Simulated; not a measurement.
# The hydrogen interstitial H_i (antibonding, by P) in BP (F-43m) at charge +1, part 2 of 2

How does the lattice of BP (F-43m) respond to H_i (antibonding, by P) at charge +1, and which states lie at the filling edge? The model is a cell of 54 host atoms with 1 H put in.

Plane-wave PAW DFT, r2SCAN and HSE06; relaxation and single points of a defect supercell at fixed charge in a uniform background.

So far. Step 2 (Relaxing the atoms, r2SCAN): Among the atoms that came to bonding distance: B17–H55 1.28 Å (from 2.01).

In doubt: a hybrid run on one k-point (step 3), which bears on gaps, levels and energies.

## (3) Relaxing the atoms, HSE06

Level of this step: plane-wave PAW DFT, HSE06; relaxation of all atoms of a supercell at fixed charge in a uniform background; PAW set soft_1.

A change of functional changes the forces, most of all where a carrier localises, so the structure is relaxed again under HSE06.

The sampling is now one point at (¼, ¼, ¼).

qp1.hrelax/input.yaml reads:

```yaml
crystal:
  checkpoint: "../qp1.relax.run"
  host: checkpoint
total_charge: 1
basis:
  ecutwfc: 420
  xc_grid: 2
hamiltonian:
  xc: hse06
  pseudopotentials: { kind: paw, paw: { folder: soft_1 } }
kpoints:
  mp_grid: { grid: [1, 1, 1], shift: [0.25, 0.25, 0.25] }
scf:
  occupations: { method: fixed }
  max_iter: 60
output:
  forces: true
  charged_corrections:
    epsilon: 9.31
    static_epsilon: 9.42
    defect_position: [0.189277, 0.522611, 0.522611]
relax:
  f_tol: 0.03
  max_steps: 40
  escape_saddle: false
checkpoint:
  write: "../qp1.hrelax.run"
  compress: false
  write_wavefunctions: true
  write_every: 100000
```

Run with:

```sh
$ dft run input.yaml --threads 8 --pin off --max-ram 18841MiB --backend cpu --events-out ev --progress --plain --runs-dir out
```

Numbers of over 12 decimals in the logs are rounded to 6 here.

Log:

```text
[...]
Warning: kpoints.mp_grid.shift: disabling space-group detection — at a shift other than 0 and half a step a hybrid functional's run that is held to the crystal's symmetry can end above its lowest state, and by default nothing tells of it, so the full k-mesh [...]
crystal.checkpoint: the structure is that of <dir>, a `relax` run, at its step 13: its result, under r2scan at a charge of 1 e; 55 atoms read, 0 with a starting moment; this deck's functional is hse06; no density is read with it (checkpoint.read); [...]
exact exchange: scf.exx.singularity resolves to wigner_seitz, which cuts the screened interaction at the faces of the exchange supercell's Wigner-Seitz cell, so that each pair interacts once, at the shortest of its separations (the periodic images that this [...]
[...]
davidson cushion auto → on  (no smearing: the cushion is to keep the highest requested band from converging to the state above it; pin scf.eigensolver.cushion to override)
Crystal: 55 atoms, lattice volume = 630.129 Å³
Basis set: ecut = 420 eV, 12339 PW (Γ), exchange–correlation on 144×144×144 points (8 copies of the dense FFT grid, shifted against one another)
Bands: 163, of which v1, the nominal top of the filled ones, is band 108 counted from 1 (107 counted from 0)
Symmetry: 1 space group operations
k-points: 1
[...]
SCF iter   1: F=—  HF=-24672.358373 eV  |F-HF|=—  |Δ(HF+E_count)|=         —  Δρ=9.67e-2  dr2=6.68e1  ethr=1.00e-1  ⟨swp⟩=8.0  Hψ=652  notcnv=0
[...]
SCF iter  13: F=-24651.396789 eV  HF=-24651.396789 eV  |F-HF|=6.25e-9  |Δ(HF+E_count)|=   1.29e-8  Δρ=1.28e-6  dr2=1.69e-8  ethr=5.41e-11  ⟨swp⟩=4.0  Hψ=444  notcnv=0
SCF 1 converged in 13 iterations: F = -24651.396789 eV  dr2 = 1.69e-8
[...]
Exchange kernel: α = 0.2500, screened, ω = 0.2079 Å⁻¹, Wigner–Seitz truncation, v(0) = 835.3300 eV·Å³, q-mesh 1×1×1, nearest image of the exchange supercell L = 9.62 Å, pair-density grid 36×36×36, without the augmentation charges, whose exchange is taken in [...]
Frozen-core exchange: fock
[...]
SCF iter   8: F=-24670.470030 eV  HF=-24670.470032 eV  |F-HF|=2.18e-6  |Δ(HF+E_count)|=   3.05e-5  Δρ=1.77e-5  dr2=9.34e-6  ethr=4.25e-8  ⟨swp⟩=3.0  Hψ=400  notcnv=0
SCF 2 stopped early in 8 iterations: F = -24670.470030 eV  dr2 = 9.34e-6
  Residual-converged pass: ⟨swp⟩=4.0  Hψ=476  notcnv=0  max |occ|·‖R‖ = 5.6e-6 eV (tolerance 6.7e-6 eV)  dr2=9.14e-6  dr2_onsite=3.37e-8  max |Δocc| = 0.0e0
hybrid outer 1: dexx = +7.521e-2 eV, tail = 2.56e-5 eV
SCF iter   1: F=—  HF=-24670.469782 eV  |F-HF|=—  |Δ(HF+E_count)|=         —  Δρ=2.16e-5  dr2=8.25e-6  ethr=5.92e-8  ⟨swp⟩=5.0  Hψ=368  notcnv=0
[...]
SCF iter   4: F=-24670.469781 eV  HF=-24670.469781 eV  |F-HF|=6.08e-9  |Δ(HF+E_count)|=   2.97e-8  Δρ=9.65e-7  dr2=1.12e-8  ethr=4.65e-11  ⟨swp⟩=4.0  Hψ=435  notcnv=0
SCF 3 converged in 4 iterations: F = -24670.469781 eV  dr2 = 1.12e-8
[...]
hybrid outer 2: dexx = +7.632e-7 eV, tail = 2.31e-8 eV, Δε = 5.40e-4 eV (about 2.22e-5 eV left of the loop's levels), ΔF = 3.22e-3 eV/Å (tail 4.61e-4)
relax step   1: F+E_penalty+E_count = -24670.46978058 eV  Δ(F+E_penalty+E_count) = +0.000e0 eV  max|allowed force component| = 2.904e-1 eV/Å  Δτ_max = 0.0000 Å  (25 SCF iters, accepted)
[...]
relax step   2: F+E_penalty+E_count = -24670.48810230 eV  Δ(F+E_penalty+E_count) = -1.832e-2 eV  max|allowed force component| = 1.365e-1 eV/Å  Δτ_max = 0.0159 Å  (10 SCF iters, dr2 threshold 5.27e-6 eV, accepted)
relax step   3: F+E_penalty+E_count = -24670.49618739 eV  Δ(F+E_penalty+E_count) = -8.085e-3 eV  max|allowed force component| = 9.498e-2 eV/Å  Δτ_max = 0.0247 Å  (10 SCF iters, dr2 threshold 1.17e-6 eV, accepted)
relax step   4: F+E_penalty+E_count = -24670.49814455 eV  Δ(F+E_penalty+E_count) = -1.957e-3 eV  max|allowed force component| = 5.180e-2 eV/Å  Δτ_max = 0.0187 Å  (9 SCF iters, dr2 threshold 1.99e-6 eV, accepted)
[...]
relax step   5: F+E_penalty+E_count = -24670.50045440 eV  Δ(F+E_penalty+E_count) = -2.310e-3 eV  max|allowed force component| = 2.656e-2 eV/Å  Δτ_max = 0.0373 Å  (11 SCF iters, accepted)
hybrid SCF converged: 2 outer / 11 inner (+0 warm-up), last move |dexx| = 2.21e-8 eV, tail = 7.17e-8 eV
Stability not checked: this state was not tested for a lower state beside it, because the functional holds exact exchange (a hybrid, or Hartree-Fock), whose exchange loop this test does not read (fock_operator; see scf.lower_state_search)
Free energy (F): -24670.500454 eV
[...]
Internal energy: -24670.500454 eV  (E = F + TS)
E sigma→0 (E₀):  -24670.500454 eV
Fermi energy:    8.521555 eV
[...]
--- Forces (eV/Å), atoms counted from 1 ---
  atom   1  B     -0.00545042    -0.00733096    -0.00689560
  atom   2  P      0.00860822     0.00675554     0.00700815
  [... 1 atom left out ...]
  atom   4  P      0.00222578     0.01068099     0.00253109
  [... 3 atoms left out ...]
  atom   8  P      0.00159531     0.00311854     0.01037395
  [... 1 atom left out ...]
  atom  10  P      0.02655052    -0.02575423    -0.02110722
  atom  11  B     -0.00654923    -0.01112409    -0.00877690
  [... 3 atoms left out ...]
  atom  15  B     -0.00550981    -0.00801958    -0.01086288
  [... 1 atom left out ...]
  atom  17  B      0.01483302     0.01259008     0.01921666
  [... 11 atoms left out ...]
  atom  29  B     -0.01743546    -0.00254895    -0.01598288
  [... 3 atoms left out ...]
  atom  33  B     -0.01543094    -0.01750812    -0.00419529
  [... 12 atoms left out ...]
  atom  46  P     -0.00064811     0.00358927     0.00478785
  [... 8 atoms left out ...]
  atom  55  H     -0.01361344     0.01237920    -0.00174279
  max |Σ_I F_I| component: 6.80e-4 eV/Å
--- Charged-cell corrections in eV (Makov–Payne, q = +1.000 e, ε = 9.420) ---
[...]
E_corr1          = +0.257494  (monopole, q²α_M/2εL)
[...]
--- Band table (eV) ---
[...]
guard bands above this table: 15 of the run's 163 bands. The solve was not asked for them (output.publish_guard_bands: true or output.eigenvalues: true publishes all)
--- Relaxed structure (5 steps of the walk, 5 accepted, 0 SCFs on fresh bases) ---
  F+E_penalty+E_count = -24670.50045440 eV   max|allowed force component| = 2.656e-2 eV/Å
  atoms:
    - { symbol: B, position: [0.002510, -0.000617, -0.001902] }
    - { symbol: P, position: [0.252649, 0.249063, 0.247683] }
    [... 1 atom left out ...]
    - { symbol: P, position: [0.251663, 0.251189, 0.580063] }
    [... 3 atoms left out ...]
    - { symbol: P, position: [0.251833, 0.581429, 0.249725] }
    [... 1 atom left out ...]
    - { symbol: P, position: [0.286905, 0.571876, 0.570418] }
    - { symbol: B, position: [0.001019, 0.333480, 0.665429] }
    [... 3 atoms left out ...]
    - { symbol: B, position: [0.001090, 0.666728, 0.332108] }
    [... 1 atom left out ...]
    - { symbol: B, position: [-0.026297, 0.674580, 0.672971] }
    [... 11 atoms left out ...]
    - { symbol: B, position: [0.342719, 0.327509, 0.664705] }
    [... 3 atoms left out ...]
    - { symbol: B, position: [0.343395, 0.665886, 0.325820] }
    [... 12 atoms left out ...]
    - { symbol: P, position: [0.906883, 0.582627, 0.581307] }
    [... 8 atoms left out ...]
    - { symbol: H, position: [0.113049, 0.593917, 0.585736] }
```

Elapsed: 2.4 min, on 8 threads of Arm Neoverse V1, shared host; peak memory 1.4 GiB; 18 min of CPU time.

The steps of the relaxation:

```tsv
step	energy less that of the first step (eV)	largest force component (eV/Å)
1	0.0000	0.2904
2	-0.0183	0.1365
3	-0.0264	0.0950
4	-0.0284	0.0518
5	-0.0307	0.0266
```

The atoms that moved most (Å):

```tsv
atom	dx	dy	dz	length
H55	-0.069	-0.033	-0.057	0.096
B17	-0.040	0.021	0.022	0.051
P10	0.023	-0.009	-0.007	0.026
P46	-0.007	-0.010	-0.009	0.015
B33	0.012	0.007	0.001	0.014
B29	0.010	0.002	0.010	0.014
B23	0.010	0.005	0.008	0.013
B31	0.010	0.007	0.005	0.013
```

The largest force component ends at 0.0266 eV/Å, within the tolerance of 0.03 eV/Å. The energy fell by 0.03 eV.

Neighbours of H55 at the end:

```tsv
atom	distance (Å)
B17	1.261
P10	1.515
P46	2.063
B33	2.431
B29	2.470
P52	2.717
P48	2.753
B15	2.788
B11	2.826
```

## (4) Levels and charges at this geometry

Defect states can disperse in a cell of this size, so the energy is taken again at a 2×2×2 shifted mesh, on the relaxed structure. This run also reports how far each state near the gap is spread.

The sampling is now a 2×2×2 shifted mesh.

qp1.hyb/input.yaml reads:

```yaml
crystal:
  checkpoint: "../qp1.hrelax.run"
  host: checkpoint
total_charge: 1
basis:
  ecutwfc: 420
  xc_grid: 2
hamiltonian:
  xc: hse06
  pseudopotentials: { kind: paw, paw: { folder: soft_1 } }
kpoints:
  mp_grid: { grid: [2, 2, 2], shift: [0.5, 0.5, 0.5] }
scf:
  occupations: { method: fixed }
  max_iter: 60
output:
  forces: true
  charged_corrections:
    epsilon: 9.31
    static_epsilon: 9.42
    defect_position: [0.189277, 0.522611, 0.522611]
  eigenvalues: true
  eigenstates: { localisation: true }
  populations: true
checkpoint:
  read: "../qp1.hrelax.run"
  write: "../qp1.hyb.run"
  compress: false
  write_wavefunctions: false
  write_every: 100000
```

Log:

```text
[...]
Crystal: 55 atoms, lattice volume = 630.129 Å³
Basis set: ecut = 420 eV, 12339 PW (Γ), exchange–correlation on 144×144×144 points (8 copies of the dense FFT grid, shifted against one another)
Bands: 163, of which v1, the nominal top of the filled ones, is band 108 counted from 1 (107 counted from 0)
Symmetry: 1 space group operations
[...]
k-points: 4 of 8 (time reversal used)
[...]
Stability of the state it starts from, as read at its close in the unpolarized treatment: not read, because the functional holds exact exchange (a hybrid, or Hartree-Fock), whose exchange loop this test does not read (fock_operator)
[...]
SCF iter   5: F=-24659.293070 eV  HF=-24659.293117 eV  |F-HF|=4.70e-5  |Δ(HF+E_count)|=   2.69e-4  Δρ=9.31e-5  dr2=8.34e-5  ethr=5.96e-7  ⟨swp⟩=3.5  Hψ=1713  notcnv=0
SCF 1 stopped early in 5 iterations: F = -24659.293070 eV  dr2 = 8.34e-5
[...]
Frozen-core exchange: fock
[...]
[... 8 atoms left out ...]
  atom  55  H     -0.18152834     0.15371189     0.15122028
  max |Σ_I F_I| component: 4.17e-5 eV/Å
--- Charged-cell corrections in eV (Makov–Payne, q = +1.000 e, ε = 9.310 of the electrons, 9.420 with the ions) ---
[...]
E_corr1          = +0.260537  (monopole, q²α_M/2εL)
  F Makov-Payne    = n/a  (the rows are of the electrons' constant alone; dft place-levels tells what screens the charge)
[...]
--- Band table (eV) ---
[...]
[... further k-points left out ...]
--- Löwdin populations: 55 sites ---
  site symbol       q [e]
     0      B      3.6242
     1      P      4.2874
  [... 1 atom left out ...]
     3      P      4.2968
  [... 3 atoms left out ...]
     7      P      4.2979
  [... 1 atom left out ...]
     9      P      4.1554
    10      B      3.6284
  [... 3 atoms left out ...]
    14      B      3.6286
  [... 1 atom left out ...]
    16      B      3.4841
  [... 11 atoms left out ...]
    28      B      3.6415
  [... 3 atoms left out ...]
    32      B      3.6405
  [... 12 atoms left out ...]
    45      P      4.2610
  [... 8 atoms left out ...]
    54      H      0.8919
  spilling = 0.007938 (of n_electrons = 216.000000)
[key lines of the parts left out:]
Free energy (F): -24677.864569 eV
Fermi energy:    8.568538 eV
```

Wall time 3.7 min (8 threads); peak memory 8.8 GiB.

Under HSE06 at a 2×2×2 shifted mesh the largest force component on this structure is 0.31 eV/Å, so it isn't at rest in these settings.

States next to the filling edge at the first k-point, on the run's own zero (eigenstates.tsv). The participation number counts the atoms that a state is spread over, of 55; bands count from 0.

```tsv
spin	band	energy (eV)	occupation	participation	largest share on	share
both	102	7.244	2.00	47.5	B23	0.03
both	103	7.609	2.00	53.2	B1	0.02
both	104	7.615	2.00	53.0	B45	0.02
both	105	7.917	2.00	52.5	B45	0.03
both	106	8.566	2.00	52.5	B37	0.02
both	107	8.569	2.00	52.6	B37	0.02
both	108	10.553	0.00	14.6	P10	0.19
both	109	11.178	0.00	52.2	P10	0.03
both	110	11.308	0.00	53.9	P46	0.02
both	111	11.387	0.00	49.2	P38	0.03
both	112	11.581	0.00	49.9	B17	0.04
```

Under HSE06 at the first k-point of a 2×2×2 shifted mesh, the highest filled state is spread over 53 of 55 atoms, and the lowest empty one, 1.98 eV above it, is spread over 15 of 55 atoms.

Valence electrons by atom (Löwdin), nearest atoms first, with the excess over far atoms of the same element, which can also hold differences between inequivalent host sites (the log counts sites from 0):

```tsv
atom	distance from the centre (Å)	electrons	excess
H55	0.92	0.892	-
P10	1.55	4.155	-0.132
B29	2.06	3.642	0.015
B33	2.08	3.640	0.014
B17	2.15	3.484	-0.142
P4	2.19	4.297	0.010
P8	2.20	4.298	0.011
P46	2.29	4.261	-0.026
```

From the caveats of place-levels on the HSE06 run of this state at a 2×2×2 shifted mesh, each cut to its opening words:

- charge +1: how wide its charge is, is not read beside other atoms or cores, and a band state would take no correction

## (5) Results

```json
{"charge": "+1", "total moment": "none, the run has no spin polarisation", "energy gained in the first finished relaxation of this state as set up": "2.66 eV, from the start as set up", "largest displacement from the places given at the start (HSE06)": "0.94 Å, counted against the far atoms", "neighbours of H55 (HSE06)": "B 1.26, P 1.52, P 2.06, B 2.43, B 2.47, P 2.72, P 2.75 Å", "correction by place-levels, image charge and alignment (HSE06)": "0.29 eV", "highest filled state at the first k-point": "spread over 53 of 55 atoms", "lowest empty state at the first k-point": "1.98 eV above it, spread over 15 of 55 atoms"}
```

What this shows: At charge +1 the cell relaxes by 2.66 eV from its start (a figure that depends in part on that start) in its first finished relaxation; after the last one (HSE06) atoms stand up to 0.94 Å from the places given at the start; at the first k-point the highest filled state is spread over 53 of 55 atoms and the lowest empty one lies 1.98 eV above it. place-levels (HSE06) holds charge +1 at 0 μB, and puts (+1/0) at 1.11 eV (no change of the lowest state) above the valence top, with a gap of 1.87 eV. The energy fell by 2.658 eV from the randomly displaced start; against the sites as typed, H55 ends farthest off, by 0.99 Å, once the mean shift is taken out. H55 ends 0.99 Å from where it was put, so the defect's name tells the start alone. Under HSE06, from the first step to the last the energy fell by 0.031 eV, and the largest move was 0.10 Å (H55). Judged within 0.08 Å, the space group went from P1 to Cm. What this leaves open: force components of up to 0.31 eV/Å remain in a run at the final settings.

[Logs are printed without paths, hosts, clocks, repeated set-up lines and the standing remarks that a program may print on its own settings, such as how far it seeks lower states.]

[Hosts, paths, dates, database ids (printed as entryN), source tags and the programs' standing remarks are cut or masked in the printed files.]

[A defect's name tells the site on which it was built; relaxed atoms can leave that site.]

[For some hosts the program warned that the k-mesh of the response run may be too coarse for force constants and the static dielectric constant; such warnings are not shown here.]
